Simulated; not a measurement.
# Quasiparticle gap of AlPO4 (I-4), part 2 of 2

Aim: the quasiparticle gap of AlPO4 (I-4), starting from HSE06.

HSE06, then G0W0 on it, plane waves, PAW. Known limits of the many-body steps: finite bands, screening cutoff and k mesh; no spin-orbit coupling in G0W0.

So far. Step 2 (The starting point: HSE06): Over mesh and listed points the gap is 7.625 eV, direct, at k = Γ.

In doubt: masses and optical values from hybrid runs of this build are listed as unsure (step 3), which bears on the screening that GW takes from such a start.

## Step 3: G0W0 on the 6×6×6 mesh

G0W0 replaces the xc potential by a self-energy built once from the orbitals of the start. Levels are corrected in the window of bands that the input names, at points of the mesh.

This step: G0W0 on HSE06, plane waves, PAW; PAW set soft_1.

input.yaml reads:

```yaml
crystal:
  lattice:
    - [-2.5103561541, 2.5103561541, 3.6890807833]
    - [2.5103561541, -2.5103561541, 3.6890807833]
    - [2.5103561541, 2.5103561541, -3.6890807833]
  atoms:
    - { symbol: Al, position: [0.0, 0.0, 0.0] }
    - { symbol: P, position: [0.75, 0.25, 0.5] }
    - { symbol: O, position: [0.96197863, 0.59811174, 0.82492434] }
    - { symbol: O, position: [0.86294571, 0.03802137, 0.63613311] }
    - { symbol: O, position: [0.7731874, 0.13705429, 0.17507566] }
    - { symbol: O, position: [0.40188826, 0.2268126, 0.36386689] }
kpoints:
  mp_grid: { grid: [6, 6, 6] }
hamiltonian:
  xc: hse06
  pseudopotentials: { kind: paw, paw: { folder: soft_1 } }
scf:
  occupations: { method: fixed }
gw:
  n_empty_bands: 342
  ecut_chi: 138
  qp_bands: [v2, c2]
  qp_kpoints: band_edges
  screening: { model: contour_deformation }
```

Launch:

```bash
> dft run input.yaml --threads 2 --pin off --max-ram 73728MiB --backend cuda --events-out ev --progress --plain --runs-dir out --devices 1 --max-vram 13GiB
```

Numbers of over 12 decimals in the logs are rounded to 6 here.

The program printed:

```text
GPUs: using 1 of 1 available (devices: 1).
[...]
GPU FFT provider: cuFFT
GPU libraries: cuBLAS 13.8.2, cuFFT 12.4.0, cuSOLVER 12.3.4
Crystal: 6 atoms, lattice volume = 92.993 Å³
Basis set: ecut = 420 eV, 1849 PW (Γ)
Bands: 22, of which v1, the nominal top of the filled ones, is band 16 counted from 1 (15 counted from 0)
Symmetry: 4 space group operations
[...]
k-points: 36 of 216 (time reversal used)
[...]
GPU buffer pool allocated for 46656 grid points (all kernels)
[...]
SCF iter   1: F=—  HF=-3572.248298 eV  |F-HF|=—  |Δ(HF+E_count)|=         —  Δρ=1.25e-1  dr2=1.27e1  ethr=1.00e-1  ⟨swp⟩=5.4  Hψ=2913  notcnv=0
[...]
SCF iter   4: F=-3568.811414 eV  HF=-3568.813328 eV  |F-HF|=1.91e-3  |Δ(HF+E_count)|=   1.03e-2  Δρ=2.20e-3  dr2=2.75e-3  ethr=4.68e-4  ⟨swp⟩=3.2  Hψ=1986  notcnv=0  defer=2
SCF 1 stopped early in 4 iterations: F = -3568.811414 eV  dr2 = 2.75e-3
[...]
GPU FFT provider: cuFFT
GPU libraries: cuBLAS 13.8.2, cuFFT 12.4.0, cuSOLVER 12.3.4
[...]
GPU buffer pool allocated for 46656 grid points (all kernels)
[...]
Frozen-core exchange: fock
SCF iter   1: F=—  HF=-3569.440253 eV  |F-HF|=—  |Δ(HF+E_count)|=         —  Δρ=6.79e-3  dr2=4.38e-2  ethr=8.58e-5  ⟨swp⟩=6.7  Hψ=3562  notcnv=0
[...]
SCF iter   4: F=-3569.434322 eV  HF=-3569.434324 eV  |F-HF|=1.81e-6  |Δ(HF+E_count)|=   1.07e-4  Δρ=7.63e-5  dr2=1.09e-5  ethr=8.82e-7  ⟨swp⟩=3.1  Hψ=2180  notcnv=0
SCF 2 stopped early in 4 iterations: F = -3569.434322 eV  dr2 = 1.09e-5
[...]
hybrid outer 1: dexx = +1.150e-2 eV, tail = 4.76e-5 eV
GPU FFT provider: cuFFT
GPU libraries: cuBLAS 13.8.2, cuFFT 12.4.0, cuSOLVER 12.3.4
GPU buffer pool allocated for 46656 grid points (all kernels)
[...]
Frozen-core exchange: fock
SCF iter   1: F=—  HF=-3569.434575 eV  |F-HF|=—  |Δ(HF+E_count)|=         —  Δρ=9.38e-5  dr2=3.33e-6  ethr=7.44e-7  ⟨swp⟩=4.7  Hψ=2053  notcnv=0
[...]
SCF iter   3: F=-3569.434576 eV  HF=-3569.434576 eV  |F-HF|=2.55e-8  |Δ(HF+E_count)|=   1.15e-6  Δρ=9.64e-6  dr2=4.66e-8  ethr=4.74e-10  ⟨swp⟩=6.4  Hψ=3130  notcnv=0  defer=5
SCF 3 converged in 3 iterations: F = -3569.434576 eV  dr2 = 4.66e-8
[...]
NSCF: frozen V_eff on 36 k-points
Exchange-term sweep: 0 of 36 (spin, k) points
Exchange-term sweep: 2 of 36 (spin, k) points
Exchange-term sweep: 4 of 36 (spin, k) points
Exchange-term sweep: 6 of 36 (spin, k) points
Exchange-term sweep: 8 of 36 (spin, k) points
Exchange-term sweep: 9 of 36 (spin, k) points
Exchange-term sweep: 11 of 36 (spin, k) points
Exchange-term sweep: 13 of 36 (spin, k) points
Exchange-term sweep: 15 of 36 (spin, k) points
Exchange-term sweep: 17 of 36 (spin, k) points
Exchange-term sweep: 18 of 36 (spin, k) points
Exchange-term sweep: 20 of 36 (spin, k) points
Exchange-term sweep: 22 of 36 (spin, k) points
Exchange-term sweep: 24 of 36 (spin, k) points
Exchange-term sweep: 26 of 36 (spin, k) points
Exchange-term sweep: 27 of 36 (spin, k) points
Exchange-term sweep: 29 of 36 (spin, k) points
Exchange-term sweep: 31 of 36 (spin, k) points
Exchange-term sweep: 33 of 36 (spin, k) points
Exchange-term sweep: 35 of 36 (spin, k) points
Exchange-term sweep: 36 of 36 (spin, k) points
G₀W₀ screening: q 1/36
[... further progress lines ...]
[...]
Free energy (F): -3569.434576 eV
Frozen-core exchange: fock
[...]
Internal energy: -3569.434576 eV  (E = F + TS)
E sigma→0 (E₀):  -3569.434576 eV
Fermi energy:    -0.858810 eV
[...]
--- Band table (eV; the first three rows and the last of 36) ---
  k-point 0: bands = [... 12 lower, -2.5994, -1.4634, -0.8588, -0.8588, 6.7667, 9.9975, 11.7191, 11.7191]
  k-point 1: bands = [... 12 lower, -2.6706, -1.4229, -0.9447, -0.9181, 7.3196, 10.3145, 11.0192, 11.5095]
  k-point 2: bands = [... 12 lower, -2.6552, -1.3985, -1.1137, -1.0539, 8.6250, 10.5622, 10.9108, 11.3948]
  k-point 35: bands = [... 12 lower, -3.0602, -1.7762, -1.1367, -1.1367, 9.5210, 10.0784, 11.3524, 11.3524]
  guard bands above this table: 2 of the run's 22 bands. The solve was not asked for them (output.publish_guard_bands: true or output.eigenvalues: true publishes all)
--- G₀W₀: contour deformation, 5 samples at zero and on the imaginary axis and 4 off it, 216 q-points, 342 empty bands' worth ---
  eigenvalues of the whole cell's RPA ε∞ on this k-mesh (on a slab, of 1 + 4πα/V) = 1.8662, 1.8662, 1.8711; static W/v taken at q = 0 is 0.535380
  bands read: the sum over 358 bands ends inside a degenerate multiplet in 1 slot, whose members it reads at an even weight; the widest, k=35: bands 358 to 359 (counted from 1) at 1/2 each
  gw.qp_kpoints: band_edges: 36 of 36 stored k-points solved, in 1 pass; an edge of the gap read off the rows below is read off those points alone
    ik  band        ε_KS         Σx   Σc(E_QP)       V_xc       Z   E_QP_lin       E_QP  E_QP is
     0    15     -0.8588   -26.6514     3.4838   -22.0298  0.8377    -2.0040    -1.9966  root
     0    16     -0.8588   -26.6514     3.4838   -22.0298  0.8377    -2.0040    -1.9966  root
     0    17      6.7667    -5.4165    -2.6982    -9.0041  0.9016     7.6589     7.6562  root
     0    18      9.9975    -5.7953    -3.3464   -10.4160  0.8886    11.2784    11.2717  root
     1    15     -0.9447   -26.5976     3.4890   -21.9614  0.8375    -2.0994    -2.0918  root
     1    16     -0.9181   -26.6362     3.4875   -22.0066  0.8376    -2.0677    -2.0602  root
     1    17      7.3196    -5.6138    -2.6956    -9.2331  0.8996     8.2463     8.2433  root
     1    18     10.3145    -5.9773    -3.4219   -10.7125  0.8868    11.6352    11.6279  root
     2    15     -1.1137   -26.5473     3.4975   -21.8878  0.8371    -2.2835    -2.2756  root
     2    16     -1.0539   -26.6425     3.4926   -22.0015  0.8374    -2.2100    -2.2023  root
     2    17      8.6250    -5.6152    -2.7180    -9.3012  0.8964     9.5966     9.5930  root
     2    18     10.5622    -6.2934    -3.3515   -10.9335  0.8872    11.8581    11.8509  root
     3    15     -1.1649   -26.5811     3.4911   -21.9311  0.8372    -2.3316    -2.3237  root
     3    16     -1.1547   -26.7320     3.4983   -22.0865  0.8373    -2.3096    -2.3020  root
     3    17      9.6447    -4.5405    -2.7558    -8.1888  0.8983    10.5404    10.5372  root
     3    18     10.3243    -6.6373    -2.9208   -10.7579  0.8872    11.5302    11.5241  root
     4    15     -0.9367   -26.6174     3.4881   -21.9843  0.8375    -2.0892    -2.0816  root
     4    16     -0.9001   -26.6018     3.4839   -21.9742  0.8377    -2.0513    -2.0438  root
     4    17      7.1718    -5.5545    -2.6975    -9.1661  0.9002     8.0889     8.0860  root
     4    18     10.1844    -5.8738    -3.3587   -10.5161  0.8878    11.4749    11.4680  root
     5    15     -1.1086   -26.5257     3.4956   -21.8676  0.8371    -2.2790    -2.2711  root
     5    16     -0.9619   -26.5983     3.4893   -21.9614  0.8376    -2.1172    -2.1096  root
     5    17      8.1014    -5.6465    -2.7240    -9.3270  0.8975     9.0614     9.0580  root
     5    18     10.5842    -6.4689    -3.4331   -11.2374  0.8859    11.9274    11.9196  root
     6    15     -1.2594   -26.4665     3.4991   -21.7906  0.8369    -2.4444    -2.4363  root
     6    16     -1.0804   -26.6423     3.4968   -21.9945  0.8373    -2.2390    -2.2313  root
     6    17      9.3887    -5.0295    -2.7604    -8.7286  0.8969    10.3310    10.3275  root
     6    18     10.5207    -6.6040    -3.1013   -10.9529  0.8866    11.7749    11.7682  root
     7    15     -1.2513   -26.5098     3.4999   -21.8375  0.8370    -2.4318    -2.4237  root
     7    16     -1.1146   -26.6190     3.4973   -21.9666  0.8372    -2.2775    -2.2697  root
     7    17      9.4659    -5.3145    -2.7470    -9.0324  0.8954    10.4406    10.4368  root
     7    18     10.3600    -5.5959    -3.0787    -9.7987  0.8913    11.4894    11.4841  root
     8    15     -1.0878   -26.5582     3.4937   -21.9064  0.8372    -2.2537    -2.2458  root
     8    16     -0.9942   -26.5544     3.4908   -21.9102  0.8374    -2.1553    -2.1476  root
     8    17      8.1307    -5.7527    -2.7202    -9.4407  0.8971     9.1019     9.0985  root
     8    18     10.4425    -5.8395    -3.3399   -10.4225  0.8887    11.6922    11.6856  root
     9    15     -1.1228   -26.5284     3.4955   -21.8700  0.8371    -2.2936    -2.2857  root
     9    16     -0.9632   -26.5424     3.4846   -21.9070  0.8376    -2.1217    -2.1141  root
     9    17      8.1640    -5.7107    -2.7563    -9.4392  0.8971     9.1398     9.1363  root
     9    18     10.3523    -5.7596    -3.2077   -10.1520  0.8897    11.5430    11.5371  root
[...]
33    15     -1.3975   -26.1931     3.4978   -21.4887  0.8368    -2.6128    -2.6040  root
    33    16     -1.0694   -26.4861     3.4888   -21.8368  0.8374    -2.2378    -2.2300  root
    33    17      9.8395    -5.0142    -2.7397    -8.7085  0.8957    10.7977    10.7940  root
    33    18     10.1251    -5.9433    -3.0533   -10.1331  0.8899    11.2671    11.2616  root
    34    15     -1.2116   -26.4070     3.4943   -21.7369  0.8370    -2.3956    -2.3874  root
    34    16     -1.1847   -26.4155     3.4908   -21.7521  0.8371    -2.3654    -2.3573  root
    34    17      9.8312    -4.5771    -2.7497    -8.2343  0.8972    10.7422    10.7389  root
    34    18     10.3343    -6.6190    -2.9147   -10.7279  0.8870    11.5346    11.5285  root
    35    15     -1.1367   -26.5085     3.4865   -21.8615  0.8372    -2.3051    -2.2973  root
    35    16     -1.1367   -26.5085     3.4865   -21.8615  0.8372    -2.3051    -2.2973  root
    35    17      9.5210    -4.7809    -2.7511    -8.4564  0.8971    10.4488    10.4454  root
    35    18     10.0784    -6.6441    -2.8611   -10.6865  0.8874    11.2655    11.2597  root
```

Wall time 4.5 min (1 × NVIDIA H100 80GB HBM3 (shared by 6 runs) with 2 threads of AMD EPYC 7R13 (Zen 3), shared host); peak memory 2.9 GiB; 7 min of CPU time.

Numbers from this step:

```yaml
bands_summed: 358
rpa_eps_infinity_on_this_mesh_eigenvalues: 1.866, 1.866, 1.871
plane_waves_in_the_screening_matrix: 331
q_points_in_the_mesh: 216
g0w0_gap_over_the_corrected_points: 9.653 eV
k_of_the_valence_top: 0, 0, 0
k_of_the_conduction_bottom: 0, 0, 0
starting_gap_on_the_mesh: 7.626 eV
z_at_the_valence_top: 0.8377
z_at_the_conduction_bottom: 0.9016
least_direct_g0w0_gap_over_the_corrected_points: 9.653 eV
```

Over all 36 irreducible mesh points the G0W0 gap is 9.653 eV, direct, at k = Γ. The HSE06 gap of this run on the mesh is 7.626 eV. The two states that bound the G0W0 gap lie that far apart at the start, so the correction of the gap is 9.653 − 7.626 = +2.027 eV. The start of this run differs from the step before in mesh (4×4×4 and 6×6×6).

Labels follow the order of the start: v1 is the top filled band, c1 the lowest empty one; levels that stay degenerate share a row, the window can cut a multiplet, doubted levels are not marked in this list, bands outside the window were not corrected, and the list may be a part of the corrected levels. The levels before and after the correction (eV, zero at the valence-band top of each column):

```csv
,conduction bottom,valence top
HSE06,7.63,0.00
G0W0,9.65,0.00
```

```csv
,level,occupation,energy (eV)
HSE06,Γ v2-v1,2,0.000
HSE06,Γ c1,0,7.626
HSE06,Γ c2,0,10.856
G0W0,Γ v2-v1,2,0.000
G0W0,Γ c1,0,9.653
G0W0,Γ c2,0,13.268
```

The parts of the quasiparticle energy for the two states that bound the G0W0 gap, in eV on the run's own scale (QP = start + Σx + Σc − Vxc, with Σc at the quasiparticle energy):

```csv
edge,k,band,start,Σx,Σc,Vxc,Z,QP
valence top,Γ,15,−0.859,−26.651,3.484,−22.030,0.838,−1.997
conduction bottom,Γ,17,6.767,−5.417,−2.698,−9.004,0.902,7.656
```

For a hybrid start, Vxc holds its share of exact exchange.

## Step 4: Side by side

Each gap is the least one over the points named; times are wall times on shared hosts, not benchmarks. A G0W0 time includes the run's own self-consistent start. Runs with listed points see these and the mesh alone, so an edge that moves elsewhere is missed.

```csv
level,mesh,"files, cutoff","bands summed, screening",points,gap (eV),valence top,conduction bottom,least direct gap (eV),time
HSE06,4×4×4,"soft_1 PAW, 420 eV",-,mesh and listed points,7.625,Γ,Γ,7.625,17 s
G0W0@HSE06,6×6×6,"soft_1 PAW, 420 eV","358, 138 eV",all 36 irreducible mesh points,9.653,Γ,Γ,9.653,4.5 min
```

## Step 5: Results

```
HSE06 gap over mesh and listed points              : 7.625 eV, direct, at k = Γ
G0W0@HSE06 gap over all 36 irreducible mesh points : 9.653 eV, direct, at k = Γ
GW settings                                        : 6×6×6 mesh, 342 empty bands, screening to 138 eV, PAW set soft_1 files
known limits                                       : finite bands, screening cutoff and k mesh; no spin-orbit coupling in G0W0
```

Over all 36 irreducible mesh points the G0W0 gap is 9.653 eV, direct, at k = Γ. The HSE06 gap of this run on the mesh is 7.626 eV. The two states that bound the G0W0 gap lie that far apart at the start, so the correction of the gap is 9.653 − 7.626 = +2.027 eV. The valence state moves by −1.997 − (−0.859) = −1.138 eV and the conduction state by 7.656 − 6.767 = +0.889 eV, on the run's own scale; how far single levels stand from their limit in bands is not shown. Both edges that HSE06 shows over mesh and listed points lie at k points where levels were corrected. Levels at other points were not corrected, so a lower G0W0 gap elsewhere in the zone is not ruled out. No second run with other bands and screening cutoff is shown, so the distance to the basis limit is not known. On another start, G0W0@LDA runs of this series (6×6×6 mesh, soft_1 PAW; not shown as steps) give 8.620 eV with 137 bands and 69 eV, 8.887 eV with 358 bands and 138 eV and 9.044 eV with 752 bands and 230 eV. G0W0 on other starts in this series, not shown as steps and not all at these settings: 8.887 eV on LDA (6×6×6, soft_1 PAW, 358 bands, 138 eV). The G0W0 runs are scalar-relativistic. No pair of G0W0 runs that differ in the mesh alone is shown (6×6×6 is a supercell whose nearest images lie 30 Å apart), so the error from the mesh is not known here. G0W0 is shown with one set of atomic data (soft_1 PAW), so the error from the files is not known here.

[Paths, hosts, dates, memory and timing lines, banners, echoed tables and standing remarks are left out of the program output.]

[Logs are printed without paths, hosts, clocks, repeated set-up lines and the standing remarks that a program may print on its own settings, such as how far it seeks lower states.]

[Runs of the session that timed out or met a known fault of the program may be left out.]

[Cells called generated may have been cut or substituted from an entry of the Crystallography Open Database or the Materials Project.]

[Hosts, paths, dates, database ids (printed as entryN), source tags and the programs' standing remarks are cut or masked in the printed files.]

[Where an RPA ε∞ is given, it is that of the G0W0 mesh and is not shown converged in it. Names of k-points follow the symmetry that the program found, which can be lower than the space group named. Band edges on a path are those of the sampled points; other points can move an edge, and change direct to indirect where valleys lie close.]

[Hybrid gaps are those of their k-mesh and are not shown converged in it.]
